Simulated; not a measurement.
# Ni (Fm-3m) as a conductor: channels at the Fermi level

Aim: how many channels does Ni (Fm-3m) offer at the Fermi level, and how does that depend on direction?

Method: plane-wave DFT, PBE, PAW files; ballistic transport by layer matching (Landauer), zero bias.

## Step 1: Starting point

Symmetry: Fm-3m, No. 225, cubic system. Conventional cell: a = 3.524 Å, b = 3.524 Å, c = 3.524 Å, α = 90.00°, β = 90.00°, γ = 90.00°. Ni has 12 Ni at 2.49 Å nearest.

## Step 2: The bulk crystal

A single point of the primitive cell comes first: the pressure and the density of states show where the cell and the Fermi level stand, and the states by energy give velocity sums over the whole Fermi surface.

The input, input.yaml:

```yaml
crystal:
  lattice:
    - [0.0, 1.761935, 1.761935]
    - [1.761935, 0.0, 1.761935]
    - [1.761935, 1.761935, 0.0]
  atoms:
    - { symbol: Ni, position: [0.0, 0.0, 0.0] }
hamiltonian:
  xc: pbe
scf:
  occupations: { method: methfessel_paxton, width: 0.1 }
kpoints:
  mp_grid: { grid: [20, 20, 20] }
output:
  states_by_energy: { minimum_broadening: 0.025 }
  dos: { projected: false, e_range: [-8, 6], de: 0.05 }
  forces: true
  stress: true
  write_potential: true
  write_density: true
  volumetric_format: npy
  elf: true
```

Launch:

```sh
$ dft run input.yaml --threads 2 --pin off --max-ram 4096MiB --backend cpu --events-out ev --progress --plain --runs-dir out
```

Numbers of over 12 decimals in the logs are rounded to 6 here.

The log of the run:

```text
Engine: dft, x86_64-unknown-linux-gnu
Pseudopotentials: kind: paw
Pseudopotential: Ni, paw, valence charge 18, recommended cutoff 420 eV (normal), Ni.paw
Functional definition: PBE
  parameter kappa = 0.804
  parameter beta = 0.066725
  exchange = pbe_x(kappa = kappa, mu = beta*pi^2/3)
  correlation = pbe_c(beta = beta)
Crystal: 1 atoms, lattice volume = 10.940 Å³
Basis set: ecut = 420 eV, 181 PW (Γ), exchange–correlation on 36×36×36 points (8 copies of the dense FFT grid, shifted against one another)
Bands: 13, of which v1, the nominal top of the filled ones, is band 9 counted from 1 (8 counted from 0)
Symmetry: 48 space group operations
Space group: Fm-3m (ITA 225), of the structure as read, at distance tolerance 2.2e-5 Å
k-points: 256 of 8000
Non-local potential: Ni, projectors of the file, l = 0: 3, l = 1: 2, l = 2: 3, l = 3: 1
PAW form: soft (Blöchl's): semilocal exchange-correlation on the pseudo side does not see the compensation charge
PAW one-centre angular grid: Ni, 590 points (default); XC on 64 Gauss nodes
Initial density: superposition of atomic densities (neutral atoms: chi_scale 0, normalization atom), corrected by the library's trained network
Initial wavefunctions: pseudopotential atomic-orbital guess
Functional: x = pbe(κ = 0.804, μ = 0.219515), c = pbe(β = 0.066725)
SCF iter   1: F=—  HF=-5839.660968 eV  |F-HF|=—  |Δ(HF+E_count)|=         —  Δρ=4.49e-3  dr2=2.60e-4  ethr=1.77e-3  ⟨swp⟩=5.2  Hψ=17614  notcnv=0
preconditioner: auto → none  [metal: Δε(μ)=0.004 eV  Ē_g=14.142 eV  σ=0.100 eV  W_gap=0.03  n_scr=0 (ndim 8)  ℏωp=35.5 eV  f_vac=0.000  D(μ)=4.27/eV (n_scr^D=112)]
SCF iter   2: F=—  HF=-5839.660877 eV  |F-HF|=—  |Δ(HF+E_count)|=   9.07e-5  S|Δr|=    0.00e0  Δρ=2.20e-3  dr2=8.50e-5  ethr=1.45e-6  ⟨swp⟩=2.0  Hψ=6404  notcnv=0
SCF iter   3: F=—  HF=-5839.660887 eV  |F-HF|=—  |Δ(HF+E_count)|=   9.51e-6  S|Δr|=    0.00e0  Δρ=8.37e-4  dr2=4.06e-5  ethr=4.72e-7  ⟨swp⟩=2.0  Hψ=4559  notcnv=0
SCF iter   4: F=—  HF=-5839.660878 eV  |F-HF|=—  |Δ(HF+E_count)|=   8.44e-6  S|Δr|=    0.00e0  Δρ=2.97e-4  dr2=5.09e-6  ethr=2.26e-7  ⟨swp⟩=1.1  Hψ=3400  notcnv=0
SCF iter   5: F=-5839.660877 eV  HF=-5839.660877 eV  |F-HF|=4.72e-8  |Δ(HF+E_count)|=   1.04e-6  S|Δr|=    0.00e0  Δρ=3.72e-5  dr2=6.57e-8  ethr=5.56e-10  ⟨swp⟩=6.9  Hψ=20657  notcnv=0
SCF 1 converged in 5 iterations: F = -5839.660877 eV  dr2 = 6.57e-8
  greatest PAW one-centre occupation: 1.000 electrons in one spin orbital (limit 2), on the Ni atom at site 0 (counted from 0), in its partial waves of l = 1
NSCF: frozen V_eff on 8 k-points
SCF converged after 5 iterations
Stability not checked: this state was not tested for a lower state beside it, because cold or Methfessel-Paxton smearing, or corrected tetrahedra, fill the levels in a way that the test cannot read (fill_not_monotonic; see scf.lower_state_search)
Free energy (F): -5839.660877 eV
Harris-Foulkes:  -5839.660877 eV  (|F-HF|=4.72e-8)
Internal energy: -5839.658985 eV  (E = F + TS)
E sigma→0 (E₀):  -5839.660404 eV
Entropy (-TS):   -0.001892 eV (-1.892 meV/atom)
Fermi energy:    17.849538 eV
--- Per-component energies (eV) ---
  E_band       = -285.784348
  E_kinetic    = 282.223789
  E_local      = -3446.988367  (includes V_loc(G=0)·N_el)
  E_nonlocal   = 635.834372
  E_hartree    = 1439.006354
  E_xc         = -84.729885
  E_vxc        = -109.255236  (∫ρ·V_xc dr)
  E_paw        = -1629.904409  (= ΣΔE_a)
  E_vpaw       = -525.631142  (= ΣTr[D̂ρ^β])
  E_aug_tail   = 0.000604  (compensation charges beyond the density's cutoff)
  E_ewald      = -3035.101444
  E_smearing   = -0.001892  (= −TS)
  E_closure    = 0.000000  (closes the sum)
  Σ components = -5839.660877   (vs F -5839.660877, Δ=0.00e0)
--- Forces (eV/Å), atoms counted from 1 ---
  atom   1  Ni     0.00000000    -0.00000000     0.00000000
  max |Σ_I F_I| component: 7.81e-32 eV/Å
--- Stress (GPa, compression-positive) ---
       -2.272425       0.000000       0.000000
        0.000000      -2.272425      -0.000000
       -0.000000      -0.000000      -2.272425
  P = ⅓ Tr σ = -2.2724 GPa (-22.724 kbar)
--- Band table (eV; the first three rows and the last of 256) ---
  k-point 0: bands = [... 5 lower, 16.0108, 16.0108, 16.0108, 17.1137, 17.1137, 41.4198, 45.4256, 45.4256]
  k-point 1: bands = [... 5 lower, 15.9835, 16.0335, 16.0335, 17.1038, 17.1038, 41.1398, 44.0298, 45.1576]
  k-point 2: bands = [... 5 lower, 15.9076, 16.0942, 16.0942, 17.0812, 17.0812, 39.7630, 42.7589, 44.6255]
  k-point 255: bands = [... 5 lower, 15.2898, 15.2898, 17.0320, 18.0369, 25.7816, 25.7816, 28.0140, 29.0573]
```

It took 54 s on 2 threads of Intel Xeon 6975P-C (Granite Rapids), shared host; peak memory 0.96 GiB; 1.7 min of CPU time.

In the SCF lines HF is the Harris–Foulkes energy and dr2 the Hartree energy of the density residual, in eV; the loop may stop once dr2 is under the threshold and the program's other checks hold. Hψ counts applications of the Hamiltonian.

This run has no spin polarisation, although Ni can carry a moment.

This step gave:

* free energy: -5839.6609 eV
* energy at zero smearing: -5839.6604 eV
* Fermi energy: 17.85 eV
* pressure: -2.272 GPa

The density of states has structure finer than the step of the table below, so its rows give means over 0.5 eV, whole bins alone (the curve runs from -8 to 6 eV). Peaks (eV: height): -3.25: 2.03, -1.65: 3.56, -0.80: 2.93, -0.05: 5.23.

Cut short of the highest computed levels, where the bands run out. Density of states against energy, zero at the Fermi level; means over each step:

```
energy (eV)  density of states (states/eV a cell)
       -7.5                                0.0873
       -7.0                                 0.108
       -6.5                                 0.132
       -6.0                                 0.161
       -5.5                                 0.203
       -5.0                                 0.280
       -4.5                                 0.545
       -4.0                                  1.04
       -3.5                                  1.59
       -3.0                                  1.70
       -2.5                                  1.94
       -2.0                                  2.68
       -1.5                                  2.62
       -1.0                                  2.44
       -0.5                                  2.45
        0.0                                  2.97
        0.5                                 0.387
        1.0                                 0.338
        1.5                                 0.311
        2.0                                 0.291
        2.5                                 0.278
        3.0                                 0.262
        3.5                                 0.239
        4.0                                 0.214
        4.5                                 0.189
        5.0                                 0.159
        5.5                                 0.132
```

ELF in the ac plane of the conventional cell at fractional y = 0.000, with atoms of Ni within 0.2 Å of it. It is the smooth field of the valence electrons, not physical close to the nuclei.

Ten even steps from '0' (0.18) to '9' (0.66), each cell a mean:
```
85200011100136
43100100100023
10001000000001
00010000000000
00100123200000
11000356520011
11001489630001
11001368520001
01000234310010
00000011000100
00000000001000
32000000010012
65200111100035
96300011100148
```
Columns run along a (3.5 Å), rows up along c (3.5 Å), edges of the conventional cell, whose origin can differ from the input's. Atoms in or near the plane, at fractional coordinates: Ni at (0.00, 0.00), Ni at (0.50, 0.50).

Electrostatic potential energy in the ac plane of the conventional cell at fractional y = 0.000, with atoms of Ni within 0.2 Å of it. With pseudopotentials it is smooth inside the atoms' cores, unlike the true potential.

Values in eV, 14 rows by 14 columns, each cell a mean:
```
-54 -47 -25   1  16  20  21  21  20  19  12  -8 -35 -50
-39 -31 -11   8  17  19  20  20  19  19  15   2 -20 -35
-11  -5   7  15  17  17  16  15  16  17  17  13   2  -8
 11  13  16  17  15   8   1  -2   3  11  16  17  15  12
 19  19  18  16   7 -11 -25 -29 -21  -4  11  17  19  19
 21  20  19  13  -5 -31 -47 -50 -43 -21   3  16  19  20
 21  21  19  11 -11 -39 -54 -56 -50 -29  -2  15  20  21
 21  20  19  12  -8 -35 -50 -54 -47 -25   1  16  20  21
 20  19  19  15   2 -20 -35 -39 -31 -11   8  17  19  20
 15  16  17  17  13   2  -8 -11  -5   7  15  17  17  16
 -2   3  11  16  17  15  12  11  13  16  17  15   8   1
-29 -21  -4  11  17  19  19  19  19  18  16   7 -11 -25
-50 -43 -21   3  16  19  20  21  20  19  13  -5 -31 -47
-56 -50 -29  -2  15  20  21  21  21  19  11 -11 -39 -54
```
Columns run along a (3.5 Å; values clipped at the 3rd and 97th percentile), rows up along c (3.5 Å), edges of the conventional cell, whose origin can differ from the input's. Atoms in or near the plane, at fractional coordinates: Ni at (0.00, 0.00), Ni at (0.50, 0.50).

Valence density in the ac plane of the conventional cell at fractional y = 0.000, with atoms of Ni within 0.2 Å of it. It is the smooth field of the valence electrons, not physical close to the nuclei.

Ten steps, logarithmic in the rise over the least value, from '0' (0 e/Å³) to '9' (51 e/Å³), each cell a mean:
```
97420000000268
65310000000146
32100000000012
10000122110000
00001345421000
00002578741000
00013699852000
00002689742000
00001466531000
00000123210000
21100001000012
54210000000134
87410000000257
98520000001369
```
Columns run along a (3.5 Å), rows up along c (3.5 Å), edges of the conventional cell, whose origin can differ from the input's. Atoms in or near the plane, at fractional coordinates: Ni at (0.00, 0.00), Ni at (0.50, 0.50).

The pressure of -2.3 GPa shows that this functional would shrink the cell, by an amount that the stiffness sets; the lattice is kept as given.

## Step 3: Current along the normal of (100)

The cell is set up so that its first two vectors span the (100) plane. A perfect crystal passes every channel, so the count of right-moving states at the Fermi level is the result. The mesh across the current, 34×34, is finer than the density's, because channels open and close sharply across the zone. Energies from -0.27 to 0.27 eV in steps of 0.036 eV cover the slope of the Fermi function at 300 K, so the program can form a conductance.

System of this step: Ni. It takes space group Fm-3m (No. 225, cubic). Conventional cell: a = 3.524 Å, b = 3.524 Å, c = 3.524 Å, α = 90.00°, β = 90.00°, γ = 90.00°. Nearest to Ni lie 12 Ni at 2.49 Å. built on the (1 0 0) plane.

The input, input.yaml:

```yaml
crystal:
  lattice:
    - [2.491752373, 0.0, 0.0]
    - [0.0, 2.491752373, 0.0]
    - [0.0, 0.0, 3.52387]
  atoms:
    - { symbol: Ni, position: [0.0, 0.0, 0.0] }
    - { symbol: Ni, position: [0.5, 0.5, 0.5] }
hamiltonian:
  xc: pbe
scf:
  occupations: { method: methfessel_paxton, width: 0.1 }
kpoints:
  mp_grid: { grid: [16, 16, 11] }
output:
  transmission:
    leads: [[0, 0]]
    kmesh: [34, 34]
    e_range: [-0.27, 0.27]
    de: 0.036
```

The log of the run:

```text
[...]
Crystal: 2 atoms, lattice volume = 21.879 Å³
Basis set: ecut = 420 eV, 403 PW (Γ)
Bands: 22, of which v1, the nominal top of the filled ones, is band 18 counted from 1 (17 counted from 0)
Symmetry: 32 space group operations
[...]
k-points: 270 of 2816
[...]
SCF iter   1: F=—  HF=-11679.316448 eV  |F-HF|=—  |Δ(HF+E_count)|=         —  Δρ=3.96e-3  dr2=5.17e-4  ethr=1.77e-3  ⟨swp⟩=4.3  Hψ=21328  notcnv=0
[...]
SCF iter   5: F=-11679.316649 eV  HF=-11679.316649 eV  |F-HF|=3.65e-9  |Δ(HF+E_count)|=   4.92e-9  S|Δr|=    0.00e0  Δρ=6.98e-6  dr2=2.58e-9  ethr=2.31e-10  ⟨swp⟩=1.3  Hψ=17357  notcnv=0
SCF 1 converged in 5 iterations: F = -11679.316649 eV  dr2 = 2.58e-9
[...]
transmission: 90 of 855 steps passed
transmission: 175 of 855 steps passed
[...]
transmission: 855 of 855 steps passed
SCF converged after 5 iterations
[...]
Free energy (F): -11679.316649 eV
[...]
Internal energy: -11679.311169 eV  (E = F + TS)
E sigma→0 (E₀):  -11679.315279 eV
Entropy (-TS):   -0.005480 eV (-2.740 meV/atom)
Fermi energy:    17.856425 eV
[...]
--- Band table (eV; the first three rows and the last of 270) ---
  k-point 0: bands = [... 14 lower, 17.1143, 17.1147, 17.8395, 18.0381, 18.0381, 20.3796, 27.2877, 32.7458]
  k-point 1: bands = [... 14 lower, 17.0777, 17.1285, 17.8243, 17.9817, 17.9817, 19.8440, 28.0188, 32.9145]
  k-point 2: bands = [... 14 lower, 16.9716, 17.1702, 17.7803, 17.8227, 17.8227, 18.7032, 29.7633, 33.4073]
  k-point 269: bands = [... 14 lower, 17.0562, 17.0562, 18.0374, 18.0374, 25.1126, 25.1126, 26.4698, 26.4698]
--- Transmission ---
  basis      : 57 plane waves across, 5 finite elements along
  points     : 171, standing for a mesh of 34 x 34
  filling    : by the input's occupations and mesh, since the crystals that have channels conduct as metals do. If one of these is a semiconductor, that mesh has misplaced its level
  energies   : 16 from -0.270000 to 0.270000 eV about the Fermi level, 0.036000 eV apart; the leads are filled to 0.000000 eV, and channels, transmission and decay are at 0.018000 eV
  crystal 0  : Ni2, at the sites [0, 0], period 3.5239 Å: whole cells are its period
    offset         : up to 0.0000 Å between an atom of the period and one for which it stands
    filled         : 0.7 meV under the level at which it is neutral
    channels       : 1.679066e0 a spin
    conductance    : 2.3151e15 S/m² at 300 K; may be off by some 0.0 % by where its bands' edges are placed, 2.2 % from the k-mesh, 0.3 % from the distance to neutral
    slowest decay  : 0.0173 /Å at (0.4412, 0.4118)
```

The job ended after 49 s (2 threads; peak memory 0.43 GiB; 89 s of CPU time).

Numbers from this step:

```
free energy                                : -11679.3166 eV
energy at zero smearing                    : -11679.3153 eV
Fermi energy                               : 17.86 eV
cell area                                  : 6.209 Å²
ballistic conductance of the lead          : 2.32e15 S/m²
estimated errors of the lead's conductance : 0, 2.2, 0.3 % (band edges, k-mesh, distance from neutral)
lead conductance per cell                  : 1.855 G₀
```

Per spin. Table of open channels, zone mean, lead by energy, zero at the Fermi level:

```
energy (eV)  open channels, zone mean, lead
     -0.270                            2.14
     -0.234                            2.20
     -0.198                            2.23
     -0.162                            2.30
     -0.126                            2.40
     -0.090                            2.43
     -0.054                            2.32
     -0.018                            2.11
      0.018                            1.68
      0.054                            1.37
      0.090                            1.19
      0.126                            1.08
      0.162                           0.897
      0.198                           0.724
      0.234                           0.724
      0.270                           0.745
```

Open channels over k1 and k2. At -0.0180 eV from the Fermi level (the log's summary may quote the solved energy on the other side of it).

Ten even steps from '0' (0.00) to '9' (4.00), each cell a mean:
```
5422277999988866868668889999772224
1222377779211100898001112977773222
2374233333211133888331112333332473
8777255455542223777322245554552777
9987244444444347777743444444442789
9997255555555555777555555555552799
9970035555555555555555555555530079
9940022444444444444444444444220049
7920222265555555555555555562222029
4912633775444444555444444577336219
5689977777555555797555555777779986
5936855776555555666555555677558639
5900422375444444555444444573224009
9940022344444444444444444443220049
9950024444444444444444444444420059
9994144444444444666444444444441499
9997255555555467777764555555552799
9877244444443224777422344444442778
4576244444321133888331123444442675
0142255556000022999220000655552241
4322477899966622686226669998774223
8440059999999966646669999999950044
```
Columns: k1 (b1) from -0.5 to 0.471; rows upwards: k2 (b2) from -0.5 to 0.471.

K parallel (0, 0); listed up to 1.5 Å⁻¹. Im kz of the slowest decaying states against energy, zero at the Fermi level:

```
energy (eV)  decay 1 (Å⁻¹)  decay 2 (Å⁻¹)  decay 3 (Å⁻¹)  decay 4 (Å⁻¹)
     -0.270          0.547          0.879              -              -
     -0.234          0.566          0.886              -              -
     -0.198          0.584          0.894              -              -
     -0.162          0.601          0.901              -              -
     -0.126          0.618          0.909              -              -
     -0.090          0.634          0.916              -              -
     -0.054          0.649          0.923              -              -
     -0.018          0.664          0.930              -              -
      0.018          0.244          0.679          0.937              -
      0.054          0.344          0.693          0.944              -
      0.090          0.419          0.707          0.950              -
      0.126          0.480          0.721          0.957              -
      0.162          0.533          0.734          0.963              -
      0.198         0.0868          0.580          0.747          0.970
      0.234          0.154          0.622          0.759          0.976
      0.270          0.199          0.661          0.772          0.982
```

The program's largest error estimate for it is 2.2 %, from the k-mesh.

By hand: G/A = G0 N/A = 7.748×10⁻⁵ S × 1.855 / 6.209×10⁻²⁰ m² = 2.32×10¹⁵ S/m², with N the thermal mean of the channels per spin.

(Part 1 of 3 ends here.)

[Logs are printed without paths, hosts, clocks, repeated set-up lines and the standing remarks that a program may print on its own settings, such as how far it seeks lower states.]

[Hosts, paths, dates, database ids (printed as entryN), source tags and the programs' standing remarks are cut or masked in the printed files.]
